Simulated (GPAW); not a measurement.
# Sn K-edge XANES of SnPbS2 (R-3m), part 2 of 2

What does one-electron theory with a core hole give for the Sn K edge of SnPbS2 (R-3m)?

GPAW 26.7.0; X-ray absorption from dipole matrix elements to empty bands, plane-wave PAW LDA.

So far. Step 2 (Ground state of the crystal): The mesh shows a gap of only 0.10 eV, so the system is treated as a metal and the core electron is put at the Fermi level (neutral cell).

**4. Spectrum with XCH, Sn atom 2**

The holes are 7.3 Å apart. In GPAW the data set carries the hole's charge, so charge=0 means a charged cell and charge=-1 a neutral one. The excited electron is kept in the cell, where it fills the lowest empty states and screens the hole. After the field has converged, empty bands are computed with the density fixed and the dipole matrix elements are summed.

The absorber has 6 S at 2.93 Å (octahedral, site symmetry -3m).

Contents of xas.py:

```python
import numpy as np
from ase import Atoms
from ase.parallel import parprint, paropen
from gpaw import GPAW, PW, FermiDirac, Mixer, MixerDif, setup_paths
from gpaw.test import gen
setup_paths.insert(0, '.')
gen('Sn', name='fch1s', xcname='LDA', corehole=(1, 0, 1), write_xml=True)
from gpaw.mpi import world
world.barrier()

atoms = Atoms('Pb3Sn3S6',
    cell=[[0, 7.2622701, 0],
     [6.28931039, 3.63113505, 0],
     [-2.0964368, -1.21037835, -6.85332013]],
    scaled_positions=[[0, 0, 0],
     [0.33333333, 0.33333333, 0],
     [0.66666667, 0.66666667, 0],
     [0, 0.5, 0.5],
     [0.33333333, 0.83333333, 0.5],
     [0.66666667, 0.16666667, 0.5],
     [0, 0.247208, 0.741624],
     [0.33333333, 0.58054133, 0.741624],
     [0.66666667, 0.91387467, 0.741624],
     [0, 0.752792, 0.258376],
     [0.33333333, 0.08612533, 0.258376],
     [0.66666667, 0.41945867, 0.258376]],
    pbc=True)
atoms.calc = calc = GPAW(legacy_gpaw=True, mode=PW(430, force_complex_dtype=True), xc='LDA', setups={3: 'fch1s'},
    kpts={'size': (3, 3, 3), 'gamma': True}, occupations=FermiDirac(0.1),
    charge=-1, mixer=Mixer(0.1, 5, 50), maxiter=150,
    convergence={'density': 0.0001, 'eigenstates': 1e-6}, txt='scf.txt')
energy = atoms.get_potential_energy() + calc.get_reference_energy()
ef = calc.get_fermi_level()
out = dict(energy=energy, fermi=ef, forces=atoms.get_forces().tolist())
parprint(f'all-electron energy {energy:.4f} eV, Fermi level {ef:.4f} eV')
ev = np.array([[calc.get_eigenvalues(k, s) for k in range(len(calc.get_ibz_k_points()))] for s in range(calc.get_number_of_spins())])
out['homo'], out['lumo'], out['counts'] = ev[ev < ef].max(), ev[ev > ef].min(), sorted(set((ev < ef).sum((0, 2)).tolist()))
out['filled'] = (ev[:, 0] < ef).sum(1).tolist()

from ase.units import Ha
from gpaw.xas import dipole_matrix_elements
nb = int(calc.get_number_of_electrons() / 2) + 189
top, nb = nb, nb + 8 + nb // 12
nscf = calc.fixed_density(kpts={'size': (3, 3, 3), 'gamma': True}, nbands=nb,
    convergence={'bands': top, 'eigenstates': 1e-5}, maxiter=60, txt='nscf.txt')
cell = atoms.cell.array
ops = [cell.T @ U.T @ np.linalg.inv(cell.T) for U in nscf.wfs.kd.symmetry.op_scc]
E = np.arange(-6, 34, 0.1)
fwhm = np.interp(E, [4, 25], [8.49, 8.49])
Y, X, zero, highest = 0, 0, 1e9, 1e9
for spin in range(nscf.get_number_of_spins()):
    wfs = nscf.wfs
    A = dipole_matrix_elements(wfs.setups[3])
    eps = np.zeros((wfs.kd.nibzkpts, nb))
    d = np.zeros((3, A.shape[1], wfs.kd.nibzkpts, nb), complex)
    for kpt in wfs.kpt_u:
        if kpt.s == spin and 3 in kpt.P_ani:
            eps[kpt.k] = kpt.eps_n * Ha
            d[:, :, kpt.k] = (kpt.weight * wfs.nspins / 2) ** 0.5 * np.inner(A, kpt.P_ani[3])
    world.sum(eps)
    world.sum(d)
    T = np.einsum('amkn,bmkn->abkn', d, d.conj()).real
    T = sum(np.einsum('ai,ijkn,bj->abkn', R, T, R) for R in ops) / len(ops)
    empty = eps > ef
    zero, highest = min(zero, eps[empty].min()), min(highest, eps[:, top - 1].min())
    lines = [(eps, T, empty)] if spin == 0 else lines + [(eps, T, empty)]
for eps, T, empty in lines:
    f = np.einsum('aakn->akn', T).reshape(3, -1)
    x = eps.ravel() - zero
    w = np.interp(x, E, fwhm) / 2.35482
    g = np.exp(-0.5 * ((E[:, None] - x) / w) ** 2) / (w * (2 * np.pi) ** 0.5)
    Y = Y + (f * empty.ravel()) @ g.T
    X = X + (f * ~empty.ravel()) @ g.T
out.update(E=E.round(2).tolist(), xas=Y.tolist(), xes=X.tolist(), zero=zero, valid=highest - zero, nk=len(eps), nb=nb)
for i in range(0, len(E), 10):
    parprint(f'{E[i]:7.2f}', *(f'{v:10.3e}' for v in Y[:, i]))
import json
with paropen('out.json', 'w') as f:
    json.dump(out, f)
```

On the command line:

```console
OMP_NUM_THREADS=1 mpirun -n 2 gpaw python xas.py
```

Numbers of over 12 decimals in the logs are rounded to 6 here.

What it wrote:

```text
Input parameters:
  charge: -1
  convergence: {density: 0.0001,
                eigenstates: 1e-06}
  kpts: {gamma: True,
         size: (3, 3, 3)}
  maxiter: 150
  mixer: {backend: pulay,
          beta: 0.1,
          method: separate,
          nmaxold: 5,
          weight: 50}
  mode: {ecut: 430.0,
         force_complex_dtype: True,
         name: pw}
  occupations: {fixmagmom: False,
                name: fermi-dirac,
                width: 0.1}
  setups: {3: fch1s}

Initialize ...

[... PAW data sets ...]

Reference energy: -2240192.547264  # eV

Spin-paired calculation

[... convergence settings ...]
Symmetries present (total): 2
  [... symmetry matrices ...]

27 k-points: 3 x 3 x 3 Monkhorst-Pack grid
14 k-points in the irreducible part of the Brillouin zone
       k-points in crystal coordinates                weights
   0:     0.00000000    0.00000000    0.00000000          1/27
   1:     0.00000000    0.00000000    0.33333333          2/27
   2:     0.00000000    0.33333333   -0.33333333          2/27
   3:     0.00000000    0.33333333    0.00000000          2/27
   4:     0.00000000    0.33333333    0.33333333          2/27
   5:     0.33333333   -0.33333333   -0.33333333          2/27
   6:     0.33333333   -0.33333333    0.00000000          2/27
   7:     0.33333333   -0.33333333    0.33333333          2/27
   8:     0.33333333    0.00000000   -0.33333333          2/27
   9:     0.33333333    0.00000000    0.00000000          2/27
          ...
  13:     0.33333333    0.33333333    0.33333333          2/27

Wave functions: Plane wave expansion
  Cutoff energy: 430.000 eV
  Number of coefficients (min, max): 6332, 6381
  Pulay-stress correction: 0.000000 eV/Ang^3 (de/decut=0.000000)
  Using FFTW library
  Wavefunction extrapolation:
    Improved wavefunction reuse through dual PAW basis

Occupation numbers: Fermi-Dirac:
  width: 0.1000  # eV

Eigensolver
   Davidson(niter=2)

Densities:
  Coarse grid: 35*35*35 grid
  Fine grid: 70*70*70 grid
  Total Charge: 0.000000

Density mixing:
  Method: separate
  Backend: pulay
  Linear mixing parameter: 0.1
  old densities: 5
  Width of damping distribution: 1.1
  Damping of long wavelength oscillations: 50

[... Hamiltonian set-up ...]
Number of atoms: 12
Number of atomic orbitals: 78
Number of bands in calculation: 77
Number of valence electrons: 121
Bands to converge: occupied

... initialized

Initializing position-dependent things.

Density initialized from atomic densities
Creating initial wave functions:
  77 bands from LCAO basis set

                      Pb

              Pb
                S
       Pb
         SSn       SSn
                      S

             Sn

       S

Atomic positions and initial magnetic moments

Positions:
   0 Pb     0.000000    0.000000    0.000000    ( 0.0000,  0.0000,  0.0000)
   1 Pb     2.096437    3.631135    0.000000    ( 0.0000,  0.0000,  0.0000)
   2 Pb     4.192874    7.262270    0.000000    ( 0.0000,  0.0000,  0.0000)
   3 Sn     2.096437    1.210378   -3.426660    ( 0.0000,  0.0000,  0.0000)
   4 Sn     4.192874    4.841513   -3.426660    ( 0.0000,  0.0000,  0.0000)
   5 Sn     0.000000    4.841513   -3.426660    ( 0.0000,  0.0000,  0.0000)
   6 S     -0.000000    0.000000   -5.082587    ( 0.0000,  0.0000,  0.0000)
   7 S      2.096437    3.631135   -5.082587    ( 0.0000,  0.0000,  0.0000)
   8 S      4.192874    7.262270   -5.082587    ( 0.0000,  0.0000,  0.0000)
   9 S      4.192874    2.420757   -1.770733    ( 0.0000,  0.0000,  0.0000)
  10 S     -0.000000    2.420757   -1.770733    ( 0.0000,  0.0000,  0.0000)
  11 S      2.096437    6.051892   -1.770733    ( 0.0000,  0.0000,  0.0000)

Unit cell:
           periodic     x           y           z      points  spacing
  1. axis:    yes    0.000000    7.262270    0.000000    35     0.1797
  2. axis:    yes    6.289310    3.631135    0.000000    35     0.1718
  3. axis:    yes   -2.096437   -1.210378   -6.853320    35     0.1958

  Lengths:   7.262270   7.262270   7.268291
  Angles:  109.454440  99.586045  60.000000

Effective grid spacing dv^(1/3) = 0.1940

iter:   1   -72.530620
iter:   2   -70.413522   -1.24  -1.18
iter:   3   -68.749985   -1.38  -1.31
iter:   4   -68.651041   -2.54  -1.60
iter:   5   -68.593821   -2.78  -1.72
iter:   6   -68.552837   -2.88  -1.90
iter:   7   -68.548886c  -4.18  -2.39
iter:   8   -68.548735c  -4.93  -2.96
iter:   9   -68.548259c  -5.14  -3.03
iter:  10   -68.548246c  -5.50  -3.30
iter:  11   -68.548235c  -6.20c -3.48
iter:  12   -68.548181c  -6.28c -3.59
iter:  13   -68.548195c  -6.85c -3.90
iter:  14   -68.548191c  -6.90c -4.18c

Converged after 14 iterations.

Dipole moment: (0.000000, 0.000000, 0.000000) |e|*Ang

Energy contributions relative to reference atoms: (reference = -2240192.547264)

Kinetic:        +57.713903
Potential:      -68.245621
External:        +0.000000
XC:             -58.495073
Entropy (-ST):   -0.140043
Local:           +0.548622
SIC:             +0.000000
--------------------------
Free energy:    -68.618213
Extrapolated:   -68.548191

Showing only first 2 kpts
 Kpt  Band  Eigenvalues  Occupancy
  0    58      4.70224    2.00000
  0    59      5.46220    1.99912
  0    60      5.66023    1.99362
  0    61      6.39926    0.32334

  1    58      4.67830    2.00000
  1    59      4.80170    2.00000
  1    60      6.51253    0.11699
[...]
Fermi level: 6.23467

No gap
No difference between direct/indirect transitions

Forces in eV/Ang:
  0 Pb    0.00000    0.00000    0.00000
  1 Pb    0.02473   -0.04284    0.00000
  2 Pb   -0.02473    0.04284   -0.00000
  3 Sn    0.00000    0.00000    0.00000
  4 Sn    0.00893   -0.01547   -0.00000
  5 Sn   -0.00893    0.01547    0.00000
  6 S     0.20044    0.11572    0.08282
  7 S    -0.01244   -0.27496    0.16245
  8 S    -0.24434    0.12670    0.16245
  9 S    -0.20044   -0.11572   -0.08282
 10 S     0.24434   -0.12670   -0.16245
 11 S     0.01244    0.27496   -0.16245
Scalar-relativistic atomic LDA calculation for Sn (Tin, Z=50)
Core hole in 1s state (1s occupation: 1.0)
750 radial gridpoints.
|------------------------------------------------|
|------------------------------------------------|
[... the atom generator's iteration count ...]

Energy contributions:
-------------------------
Kinetic:    +5276.056261
XC:          -143.890541
Potential: -10225.661103
-------------------------
Total:      -5093.495383

state      eigenvalue         ekin         rmax
-----------------------------------------------
1s^1.0 : -1088.196241  1367.904766        0.019
2s^2.0 :  -167.334963   290.036643        0.105
2p^6.0 :  -152.111082   277.465433        0.083
3s^2.0 :   -33.069662    83.401320        0.303
3p^6.0 :   -27.833859    78.099019        0.294
3d^10.0:   -19.332510    71.560928        0.244
4s^2.0 :    -5.688765    22.953194        0.727
4p^6.0 :    -4.044466    19.741147        0.763
4d^10.0:    -1.556882    13.630167        0.846
5s^2.0 :    -0.761474     3.525616        1.879
5p^2.0 :    -0.450294     2.286700        2.241
-----------------------------------------------
(units: Bohr and Hartree)

Generating PAW setup
Kinetic energy of the core from tauc = 5260.686108730145
Cutoffs:
rc(s)=2.270
rc(p)=2.400
rc(d)=2.240
rc(vbar)=2.250
rc(comp)=2.260
rc(nct)=2.400

Kinetic energy of the core states: 5128.129960
Charge: 1.0
Core electrons: 35.0
Valence electrons: 14.0
Pseudo-core charge: 0.221958
Shape function alpha=1.958
Pseudo-electron charge 6.372038
state    eigenvalue         norm
--------------------------------
5s(2) :    -0.761474     1.228420
*s    :     0.238526
5p(2) :    -0.450294     1.048618
*p    :     0.549706
4d(10):    -1.556882     0.159600
*d    :    -0.556882
--------------------------------

Diagonalizing with gridspacing h=0.050

state   all-electron     PAW
-------------------------------
5s:      -0.761474    -0.762236
5p:      -0.450294    -0.451667
4d:      -1.556882    -1.557625
*f:                   -0.025424
-------------------------------
all-electron energy -2240261.0955 eV, Fermi level 6.2347 eV
[...]
31.00  1.511e-08  1.512e-08  1.528e-08
  32.00  1.480e-08  1.481e-08  1.472e-08
  33.00  1.428e-08  1.429e-08  1.398e-08
```

Wall time 7.1 min (2 MPI ranks of Arm Neoverse V2, shared host); peak memory 0.7 GiB.

The Sn K spectrum, Sn atom 2, excited-electron core hole (neutral cell) (energy from the lowest empty level; intensity scaled to a mean of 1 over the first 20 eV; polarised curves are means over the symmetry-equivalent atoms):

```
E (eV)  isotropic  ε ⊥ c  ε ∥ c
  -2.0       0.93   0.92   0.95
  -1.5       1.04   1.03   1.06
  -1.0       1.15   1.14   1.17
  -0.5       1.25   1.24   1.26
   0.0       1.33   1.32   1.34
   0.5       1.40   1.39   1.41
   1.0       1.45   1.44   1.45
   1.5       1.47   1.47   1.48
   2.0       1.48   1.48   1.48
   2.5       1.47   1.47   1.46
   3.0       1.44   1.44   1.43
   3.5       1.39   1.39   1.38
   4.0       1.33   1.34   1.32
   4.5       1.27   1.27   1.26
   5.0       1.20   1.20   1.19
   5.5       1.13   1.14   1.13
   6.0       1.07   1.07   1.06
   6.5       1.01   1.01   1.01
   7.0       0.95   0.95   0.96
   7.5       0.91   0.91   0.92
   8.0       0.88   0.87   0.88
   8.5       0.85   0.85   0.86
   9.0       0.83   0.83   0.84
   9.5       0.82   0.82   0.83
  10.0       0.82   0.81   0.83
  10.5       0.82   0.81   0.83
  11.0       0.82   0.82   0.84
  11.5       0.83   0.83   0.84
  12.0       0.84   0.84   0.85
  12.5       0.85   0.84   0.85
  13.0       0.85   0.85   0.86
  13.5       0.86   0.86   0.86
  14.0       0.86   0.86   0.86
  14.5       0.86   0.86   0.86
  15.0       0.86   0.86   0.85
  15.5       0.85   0.85   0.85
  16.0       0.84   0.85   0.84
  16.5       0.83   0.84   0.83
  17.0       0.82   0.83   0.81
  17.5       0.81   0.82   0.80
  18.0       0.80   0.81   0.79
  18.5       0.80   0.80   0.79
  19.0       0.79   0.80   0.78
  19.5       0.79   0.79   0.78
  20.0       0.79   0.80   0.78
  20.5       0.80   0.80   0.79
  21.0       0.80   0.81   0.80
  21.5       0.82   0.82   0.81
  22.0       0.83   0.83   0.83
  22.5       0.84   0.84   0.84
  23.0       0.86   0.86   0.86
  23.5       0.87   0.87   0.87
  24.0       0.88   0.88   0.89
  24.5       0.89   0.89   0.90
  25.0       0.90   0.90   0.91
  25.5       0.91   0.90   0.92
  26.0       0.91   0.90   0.93
  26.5       0.92   0.91   0.94
  27.0       0.92   0.91   0.94
  27.5       0.92   0.91   0.94
  28.0       0.92   0.90   0.94
  28.5       0.91   0.90   0.94
  29.0       0.91   0.90   0.93
  29.5       0.91   0.90   0.92
  30.0       0.90   0.89   0.91
  30.5       0.89   0.89   0.90
  31.0       0.89   0.88   0.89
```

Main maxima below 27 eV (height): 2.0 eV (1.48) and 14.2 eV (0.86). A K edge sees empty p states on the absorber.

The energy difference (zero at 29257 eV) isn't read as a photon energy: for so heavy an absorber the terms left out (the hole's spin, the functional's error) amount to tens of eV or more.

**5. What came out**

```yaml
absorber_and_edge: Sn K, atom 2 of the ground-state input (counted from 1)
surroundings: 6 S at 2.93 Å (octahedral, site symmetry -3m)
highest_intensity_below_24_ev: 2.0 eV above the zero, height 1.48
```

What this shows: The Sn K edge of atom 2, with 6 S at 2.93 Å (octahedral, site symmetry -3m), has its highest intensity of the first 24 eV at 2.0 eV above the zero, 1.5 times the mean level of the first 20 eV (Gaussian full width 8.49 eV). 1 further run of this session is left out of this account as redundant. The script folds with a Gaussian, whereas the core hole's own line is a Lorentzian, so the onset is too steep and the first peak too high. The unit cell's mesh shows no gap over 0.35 eV. That is right for a metallic compound; for a small-gap or correlated insulator it would be the fault of the functional or of the assumed magnetic order, and the hole would be screened too well. The structure is a computed Materials Project entry and may be a hypothetical form.

[Banner, clock and machine lines of the logs are left out without a mark of their own.]

[Logs are printed without paths, hosts, clocks, repeated set-up lines and the standing remarks that a program may print on its own settings, such as how far it seeks lower states.]

[Hosts, paths, dates, database ids (printed as entryN), source tags and the programs' standing remarks are cut or masked in the printed files.]

[Lists of maxima count a maximum above −3 eV only where it reaches 4 % of the highest in the window and stands out from its surroundings by 2 % of it (1.5 % where it reaches 55 %); shoulders and weaker maxima are passed over, and of the rest the first, up to two pre-edge ones and the few strongest are named.]
